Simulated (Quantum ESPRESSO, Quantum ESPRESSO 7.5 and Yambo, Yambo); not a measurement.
## AgBr (Fm-3m): one start, several treatments of the self-energy

How much does the gap of AgBr (Fm-3m) depend on the approximation to the self-energy?

Main program and level: Quantum ESPRESSO 7.5 and Yambo 5.3.0; PBE and many-body steps on it, plane waves.

The database entry behind the starting cell differs from later determinations by our own check (about 0.6 % short of the room-temperature cell), so it need not match the best structure at ambient conditions.

## Step 1: The starting structure

It takes space group Fm-3m (No. 225, cubic). The conventional cell has a = 5.740 Å, b = 5.740 Å, c = 5.740 Å, α = 90.00°, β = 90.00°, γ = 90.00°. Nearest to Ag lie 6 Br at 2.87 Å. Br has 6 Ag at 2.87 Å nearest. Farther neighbours and most contacts between anions are not listed.

Structure file:

```cif
data_structure
_symmetry_space_group_name_H-M 'Fm-3m'
_symmetry_Int_Tables_number 225
_cell_length_a 5.7403
_cell_length_b 5.7403
_cell_length_c 5.7403
_cell_angle_alpha 90.000
_cell_angle_beta 90.000
_cell_angle_gamma 90.000
_cell_volume 189.15
loop_
_atom_site_label
_atom_site_type_symbol
_atom_site_symmetry_multiplicity
_atom_site_Wyckoff_symbol
_atom_site_fract_x
_atom_site_fract_y
_atom_site_fract_z
_atom_site_occupancy
Ag1 Ag 4 a 0.00000 0.00000 0.00000 1
Br1 Br 4 b 0.50000 0.00000 0.00000 1
```

The cell and positions come from the Crystallography Open Database and are kept as given unless a step says otherwise.

## Step 2: Empty states on the mesh, 4×4×4 mesh, 575 bands

This step: Quantum ESPRESSO 7.5; DFT, PBE, plane waves, norm-conserving pseudopotentials.

The sums over transitions need many empty states on a uniform mesh; this step solves for them.

Contents of pw.in:

```
&control
  calculation = 'nscf'
  prefix = 'x'
  outdir = 'o'
  pseudo_dir = 'pseudo'
/
&system
  ibrav = 0
  nat = 2
  ntyp = 2
  ecutwfc = 76.0
  nbnd = 575
  force_symmorphic = .true.
/
&electrons
  conv_thr = 1e-9
  electron_maxstep = 80
  diago_full_acc = .true.
  diago_thr_init = 5e-6
/
ATOMIC_SPECIES
  Ag 107.87 Ag.upf
  Br 79.904 Br.upf
CELL_PARAMETERS angstrom
  -0.0000000000 2.8701500000 2.8701500000
  2.8701500000 0.0000000000 2.8701500000
  2.8701500000 2.8701500000 0.0000000000
ATOMIC_POSITIONS crystal
  Ag 0.0000000000 0.0000000000 0.0000000000
  Br 0.5000000000 0.5000000000 0.5000000000
K_POINTS automatic
  4 4 4 0 0 0
```

Command:

```console
> OMP_NUM_THREADS=1 mpirun -n 4 pw.x -nk 4 -in pw.in > pw.out
```

Log:

```text
Program PWSCF v.7.5 starts

     This program is part of the open-source Quantum ESPRESSO suite
     for quantum simulation of materials; please cite
         "P. Giannozzi et al., J. Phys.:Condens. Matter 21 395502 (2009);
         "P. Giannozzi et al., J. Phys.:Condens. Matter 29 465901 (2017);
         "P. Giannozzi et al., J. Chem. Phys. 152 154105 (2020);
     in publications or presentations arising from this work. More details at

     Atomic positions and unit cell read from directory:
     o/x.save/

     Message from routine setup:
[...]
66.8888  67.6590  68.1242  68.7896  69.2319  69.2319  71.0270  71.0270
     [... 60 further rows ...]
   294.1846 294.1846 294.1881 294.2846 294.3067 296.5508 296.5508 296.7167
   296.7171 296.8487 296.8487 296.8626 296.8626 297.9692 298.1698

          k = 0.3536 0.0000 0.0000 (  3591 PWs)   bands (ev):

     [... further k-points ...]

     highest occupied, lowest unoccupied level (ev):     9.7176   10.3900

     XML data file, pseudopotentials, collected wavefunctions

=------------------------------------------------------------------------------=
   JOB DONE.
=------------------------------------------------------------------------------=
```

Elapsed: 1.7 min, on 4 MPI ranks of Arm Neoverse V1, shared host; peak memory 1.1 GiB.

Numbers from this step:

```
gap                                                           : 0.6724 eV
k of the valence top                                          : 0, 0, -0.5
k of the conduction bottom                                    : 0, 0, 0
least direct gap                                              : 2.604 eV
k points computed                                             : 8
lowest point of the top converged band, above the valence top : 287.3112 eV
```

On this mesh the gap is 0.672 eV.

The density comes from a self-consistent run that is not shown.

## Step 3: Conversion and set-up

This step: Yambo 5.3.0; conversion and set-up on PBE, plane waves, norm-conserving pseudopotentials.

The states are converted to the many-body program's format and the q mesh is built.

Command:

```console
> (cd o/x.save; p2y > p2y.log; mv SAVE ../..); yambo > setup.log
```

Log:

```text
 Yambo, version 5.3.0

 [02] CORE Variables Setup
 =========================

  [02.01] Unit cells
  ==================

  Cell kind             :  FCC
  Atoms in the cell     :  Ag  Br
  number of Ag atoms    :  1
  number of Br atoms    :  1

  List of atomic masses
  Mass of Ag    :  107.8700
  Mass of Br    :  79.90400

  List of atomic coordinates    : [cc]
  Ag1       :  0.000000  0.000000  0.000000  order 1
  Br1       :  5.423797  5.423797  5.423797  order 2

  Alat factors          :  5.423797  5.423797  5.423797 [a.u.]
  Direct lattice volume :  319.1100 [a.u.]
[...]
==========================================

 IBZ Q-points                                      :   8
 BZ  Q-points                                      :   64

 K/Q-points units:
 rlu = crystal or reduced units; cc = cartesian coordinates; iku = interal k-units

 Q [1]          [rlu]:  0.000000  0.000000  0.000000
 Q [2]          [rlu]:  0.11377E-17  0.11377E-17  0.25000
 Q [3]          [rlu]: -0.22755E-17 -0.22755E-17 -0.50000
[...]
Q [7]          [rlu]:  0.22019E-17 -0.50000     -0.50000
 Q [8]          [rlu]:  0.250000 -0.500000 -0.250000

  [03.01] X indexes
  =================

   [03.01.01] Sigma indexes
   ========================

 [06] Game Over & Game summary
```

## Step 4: G0W0, Godby-Needs plasmon pole

Now the one-shot GW correction: screening in the RPA, then the self-energy of the levels asked for.

This step: G0W0 on PBE, plane waves, norm-conserving pseudopotentials.

Contents of gw2.in:

```
HF_and_locXC
gw0
dyson
ppa
em1d
rim_cut
RandQpts= 1000000
RandGvec= 1 RL
EXXRLvcs= 76 Ry
VXCRLvcs= 304 Ry
Chimod= "HARTREE"
% BndsRnXp
 1 | 245 |
%
NGsBlkXp= 17 Ry
% LongDrXp
 1 | 1 | 1 |
%
% GbndRnge
 1 | 245 |
%
DysSolver= "n"
ExtendOut
PPAPntXp= 27.21138 eV
% QPkrange
 3 | 3 | 17 | 20 |
 1 | 1 | 17 | 20 |
%
```

Command:

```console
> OMP_NUM_THREADS=1 mpirun -n 4 yambo -F gw2.in -J gw2 -C gw2 > gw2.log
```

Log:

```text
 Yambo, version 5.3.0

 [02] CORE Variables Setup
 =========================

  [... cell, symmetries and grids as in the set-up ...]

  [02.05] Energies & Occupations
  ==============================

  [X] === General ===
  [X] Electronic Temperature                        :  0.000000  0.000000 [eV K]
  [X] Bosonic    Temperature                        :  0.000000  0.000000 [eV K]
  [X] Finite Temperature mode                       : no
  [X] El. density                                   :  0.76131E+24 [cm-3]
  [X] Fermi Level                                   :  9.717580 [eV]

  [X] === Gaps and Widths ===
  [X] Conduction Band Min                           :  0.672400 [eV]
  [X] Valence Band Max                              :  0.000000 [eV]
  [X] Filled Bands                                  :  18
  [X] Empty Bands                                   :    19   575
  [X] Direct Gap                                    :  2.604421 [eV]
  [X] Direct Gap localized at k                     :  1
  [X] Indirect Gap                                  :  0.672400 [eV]
  [X] Indirect Gap between kpts                     :  3  1
  [X] Last valence band width                       :  2.284116 [eV]
  [X] 1st conduction band width                     :  4.310293 [eV]

 [03] Transferred momenta grid and indexing
 ==========================================

 IBZ Q-points                                      :   8
 BZ  Q-points                                      :   64

 K/Q-points units:
 rlu = crystal or reduced units; cc = cartesian coordinates; iku = interal k-units

 Q [1]          [rlu]:  0.000000  0.000000  0.000000
 Q [2]          [rlu]:  0.11377E-17  0.11377E-17  0.25000
 Q [3]          [rlu]: -0.22755E-17 -0.22755E-17 -0.50000
 Q [4]          [rlu]: -0.11010E-17  0.25000      0.25000
 Q [5]          [rlu]:  0.15016E-16  0.25000      0.50000
 Q [6]          [rlu]: -0.22755E-17  0.25000     -0.25000
 Q [7]          [rlu]:  0.22019E-17 -0.50000     -0.50000
 Q [8]          [rlu]:  0.250000 -0.500000 -0.250000

 [04] Coloumb potential Random Integration (RIM)
 ===============================================

  [04.01] RIM initialization
  ==========================

  * Diagonal components only detected *

  8 x (sBL volume)        :  0.097165 [a.u.]
  sBZ random points       :  1000000
  Points outside the sBZ  :   7968281
  RL volume               :  0.777319 [a.u.]
  Integrated volume       :  0.780413 [a.u.]

  [04.02] RIM integrals
  =====================

  Gamma point sphere radius             :  0.083391 [a.u.]
  Points outside the sphere             :   800476
  [Int_sBZ(q=0) 1/q^2]*(Vol_sBZ)^(-1/3) =:  7.776341
                                 should be <:  7.795600

  Summary of Coulomb integrals for non-metallic bands |Q|[au] RIM/Bare

  Q [1] 0.100000E-4 0.997530 * Q [2] 0.250811 1.068455
  Q [4] 0.289612 1.066792 * Q [6] 0.409573 1.029758
  Q [5] 0.480267 1.022667 * Q [3] 0.501623 1.020719
  Q [7] 0.579224 1.017590 * Q [8] 0.647592 1.014588

 [WARNING] [Xp] User bands 1-245 break level degeneracy

 [05] Dipoles
 ============

  [05.01] Setup: observables and procedures
  =========================================

 [06] Dynamic Dielectric Matrix (PPA)
 ====================================

 [WR./gw2//ndb.pp]---------------------------------------------------------------
  Brillouin Zone Q/K grids (IBZ/BZ)                :    8   64    8   64
  RL vectors                                       :   4477 [WF]
  Coulomb cutoff potential                         : none
  Electronic Temperature                           :  0.000000 [K]
  Bosonic    Temperature                           :  0.000000 [K]
  PPA    diel. fun.  energies                      : Perdew, Burke & Ernzerhof(X)+Perdew, Burke & Ernzerhof(C)
  wavefunctions                                    : Perdew, Burke & Ernzerhof(X)+Perdew, Burke & Ernzerhof(C)
  Global Gauge                                     : length
  X matrix size                                    :   387
  X band range                                     :    1  245
  X e/h energy range                               : -1.000000 -1.000000 [eV]
  X Time ordering                                  : R
  X Hxc Kernel                                     : HARTREE
  X Drude frequency                                :  0.000000  0.000000
  X poles                                          :  100.0000 [o/o]
  RL vectors in the sum                            :   4477
  [r,Vnl] included                                 : yes
  Field direction                                  :  0.577350E-5  0.577350E-5  0.577350E-5
  BZ energy Double Grid                            : no
  BZ energy DbGd points                            : 0
  BZ Q point size factor                           : -1.000000
  X Optical Averaged directions                    : none

 [07] Local Exchange-Correlation + Non-Local Fock
 ================================================

 [VXC] Plane waves :  28571
 [EXS] Plane waves :   3647

 QP @ state[ 1 ] K range:  1  1
 QP @ state[ 1 ] b range:  17  20
 QP @ state[ 2 ] K range:  3  3
 QP @ state[ 2 ] b range:  17  20

 [xc] Functional : Perdew, Burke & Ernzerhof(X)+Perdew, Burke & Ernzerhof(C)
 [xc] LIBXC used to calculate xc functional
  PP Number of Atomic Species                      :  2
  NLCC RL compoments                               :  28571
  PP Number of Atomic Species                      :  2
  NLCC RL compoments                               :  28571

 [xc] E_xc :  -26.50683 [Ha]
      E_xc :  -53.01365 [Ry]

  Local XC kind (lXC) : Perdew, Burke & Ernzerhof(X)+Perdew, Burke & Ernzerhof(C)
  Non-Local XC kind (nlXC) : Hartree-Fock

  Corrections @ K [1] :  [eV]
 <17|nlXC|17> = -19.87249 -0.11956E-17 <17|lXC|17> = -14.93821 -0.47204E-15
 <18|nlXC|18> = -19.87253  0.39273E-17 <18|lXC|18> = -14.93821  0.000000
 <19|nlXC|19> = -7.964385 -0.23713E-17 <19|lXC|19> = -11.69944  0.37763E-15
 <20|nlXC|20> = -6.578837 -0.34575E-18 <20|lXC|20> = -11.72707 -0.94408E-16

  Corrections @ K [3] :  [eV]
 <17|nlXC|17> = -26.16306  0.96993E-17 <17|lXC|17> = -20.98153  0.14161E-15
 <18|nlXC|18> = -26.16304  0.10514E-16 <18|lXC|18> = -20.98153 -0.18882E-15
 <19|nlXC|19> = -5.459484 -0.29227E-18 <19|lXC|19> = -9.398565  0.14161E-15
 <20|nlXC|20> = -9.525898 -0.18491E-18 <20|lXC|20> = -14.59550 -0.48679E-16

 [08] Dyson equation: Newton solver
 ==================================

  [08.01] G0W0 (W PPA)
  ====================

  [  GW  ] Bands range     :    1  245
  [GW/PPA] G damping       :  0.100000 [eV]

  QP @ state[ 1 ] K range:  1  1
  QP @ state[ 1 ] b range:  17  20
  QP @ state[ 2 ] K range:  3  3
  QP @ state[ 2 ] b range:  17  20

   Sc/G bands                                       :    1  245
   Sc/G damping                                     :  0.100000 ev
   Sc bands terminator                              : no
   Sx RL components                                 :   3647

   QP @ state[ 1 ] K range                          :  1  1
   QP @ state[ 1 ] b range                          :  17  20
   QP @ state[ 2 ] K range                          :  3  3
   QP @ state[ 2 ] b range                          :  17  20
   GF energies kind                                 : Perdew, Burke & Ernzerhof(X)+Perdew, Burke & Ernzerhof(C)
   GF WF`s kind                                     : Perdew, Burke & Ernzerhof(X)+Perdew, Burke & Ernzerhof(C)
   Xs energies kind                                 : Perdew, Burke & Ernzerhof(X)+Perdew, Burke & Ernzerhof(C)
   Xs WF`s kind                                     : Perdew, Burke & Ernzerhof(X)+Perdew, Burke & Ernzerhof(C)

 [11] Game Over & Game summary
```

This step gave:

```
G0W0 gap on the points computed              : 2.086 eV
starting gap on the mesh                     : 0.6724 eV
k of the valence top                         : 0, 0, -0.5
k of the conduction bottom                   : 0, 0, 0
least direct G0W0 gap on the computed points : 4.523 eV
Z at the valence top                         : 0.8016
Z at the conduction bottom                   : 0.8278
```

The gap on the mesh goes from 0.67 eV to 2.09 eV, a correction of +1.41 eV.

(Part 1 of 2 ends here.)

[Paths, hosts, dates, memory and timing lines, banners, echoed tables and standing remarks are left out of the program output.]

[Logs are printed without paths, hosts, clocks, repeated set-up lines and the standing remarks that a program may print on its own settings, such as how far it seeks lower states.]

[Runs of the session that timed out or met a known fault of the program may be left out.]

[Hosts, paths, dates, database ids (printed as entryN), source tags and the programs' standing remarks are cut or masked in the printed files.]
